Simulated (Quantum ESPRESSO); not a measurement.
Consider GeSe2 (I-4).

```cif
data_structure
_symmetry_space_group_name_H-M 'P 1'
_symmetry_Int_Tables_number 1
_cell_length_a 6.3129
_cell_length_b 6.3129
_cell_length_c 6.3129
_cell_angle_alpha 128.278
_cell_angle_beta 128.278
_cell_angle_gamma 76.176
_cell_volume 150.70
loop_
_atom_site_label
_atom_site_type_symbol
_atom_site_fract_x
_atom_site_fract_y
_atom_site_fract_z
_atom_site_occupancy
Se1 Se 0.63800 0.61180 0.50620 1
Se2 Se 0.86820 0.36200 0.97380 1
Se3 Se 0.10560 0.13180 0.49380 1
Se4 Se 0.38820 0.89440 0.02620 1
Ge5 Ge 0.25000 0.75000 0.50000 1
Ge6 Ge 0.50000 0.50000 0.00000 1
```

Absorber: atom 6, with 4 Se at 2.35 Å (tetrahedral, site symmetry -4). Method: Quantum ESPRESSO XSpectra, PBE, full core hole (charged cell), 6-atom cell with 5.5 Å between holes, 4×4×4 k points, dipole transitions, Lorentzian half width 0.98 eV up to 4 eV, rising linearly to 1.75 eV at 25 eV (not a setting of the program: the run's 0.4 eV curve was folded afterwards with a further Lorentzian).

Where do the maxima of the Ge K edge fall?

Main maxima up to 30 eV above the zero (height): 3.0 eV (2.40) and 9.0 eV (0.88). A K edge sees empty p states on the absorber. 

The Ge K spectrum (energy from the lowest empty level; intensity scaled to a mean of 1 over the first 20 eV; folded afterwards to Lorentzian half width 0.98 eV up to 4 eV, rising linearly to 1.75 eV at 25 eV; the points at xe0, where the cut of filled states can leave a spike, are interpolated; polarised curves are means over the symmetry-equivalent atoms):

| E (eV) | isotropic | ε ⊥ c | ε ∥ c |
| --- | --- | --- | --- |
| -2.0 | 0.16 | 0.16 | 0.17 |
| -1.0 | 0.24 | 0.24 | 0.25 |
| 0.0 | 0.41 | 0.41 | 0.43 |
| 1.0 | 0.82 | 0.81 | 0.84 |
| 2.0 | 1.67 | 1.63 | 1.76 |
| 3.0 | 2.39 | 2.25 | 2.69 |
| 4.0 | 1.84 | 1.77 | 1.97 |
| 5.0 | 1.32 | 1.47 | 1.04 |
| 6.0 | 0.91 | 1.03 | 0.66 |
| 7.0 | 0.80 | 0.88 | 0.64 |
| 8.0 | 0.86 | 0.91 | 0.78 |
| 9.0 | 0.88 | 0.86 | 0.94 |
| 10.0 | 0.86 | 0.81 | 0.97 |
| 11.0 | 0.87 | 0.85 | 0.92 |
| 12.0 | 0.87 | 0.85 | 0.92 |
| 13.0 | 0.82 | 0.80 | 0.84 |
| 14.0 | 0.77 | 0.78 | 0.76 |
| 15.0 | 0.74 | 0.75 | 0.72 |
| 16.0 | 0.73 | 0.75 | 0.70 |
| 17.0 | 0.74 | 0.75 | 0.70 |
| 18.0 | 0.74 | 0.75 | 0.73 |
| 19.0 | 0.76 | 0.74 | 0.78 |
| 20.0 | 0.76 | 0.74 | 0.79 |
| 21.0 | 0.74 | 0.73 | 0.76 |
| 22.0 | 0.73 | 0.73 | 0.72 |
| 23.0 | 0.73 | 0.74 | 0.72 |
| 24.0 | 0.74 | 0.75 | 0.73 |
| 25.0 | 0.74 | 0.74 | 0.72 |
| 26.0 | 0.71 | 0.71 | 0.71 |
| 27.0 | 0.70 | 0.70 | 0.70 |
| 28.0 | 0.72 | 0.72 | 0.72 |
| 29.0 | 0.73 | 0.73 | 0.73 |
| 30.0 | 0.72 | 0.71 | 0.75 |
| 31.0 | 0.70 | 0.68 | 0.74 |
| 32.0 | 0.67 | 0.66 | 0.70 |

The crystal has 2 inequivalent Ge sites and not all are shown here, while a measurement adds them all. The holes are only 5.5 Å apart, so the shape is probably not converged with cell size; no larger cell was run here. Lifetime broadening is put in by hand, and intensities beyond about 20 eV depend on it and on the partial waves; weight that the partial waves miss at high energy is lost. The structure is a published determination, not relaxed.

Measured cost of the runs behind these results (PBE, GeSe2, 6 atoms, cutoff 40 Ry), all on 4 MPI ranks of Arm Neoverse V1, shared host:

| program | run | k-mesh | core hole | wall time |
| --- | --- | --- | --- | --- |
| Quantum ESPRESSO's pw.x | SCF | 7×7×7 | – | 26 s |
| Quantum ESPRESSO's pw.x | SCF | 4×4×4 | FCH | 8.3 s |
| Quantum ESPRESSO's xspectra.x | absorption spectrum | 4×4×4 | FCH | 42 s |

Each time is that of one step. Some steps read the files of earlier runs, which need not all be listed here.

[Banner, clock and machine lines of the logs are left out without a mark of their own.]

[Logs are printed without paths, hosts, clocks, repeated set-up lines and the standing remarks that a program may print on its own settings, such as how far it seeks lower states.]

[Hosts, paths, dates, database ids (printed as entryN), source tags and the programs' standing remarks are cut or masked in the printed files.]

[Lists of maxima count a maximum above −3 eV only where it reaches 4 % of the highest in the window and stands out from its surroundings by 2 % of it (1.5 % where it reaches 55 %); shoulders and weaker maxima are passed over, and of the rest the first, up to two pre-edge ones and the few strongest are named.]

[This study's Quantum ESPRESSO runs used version 7.5.]
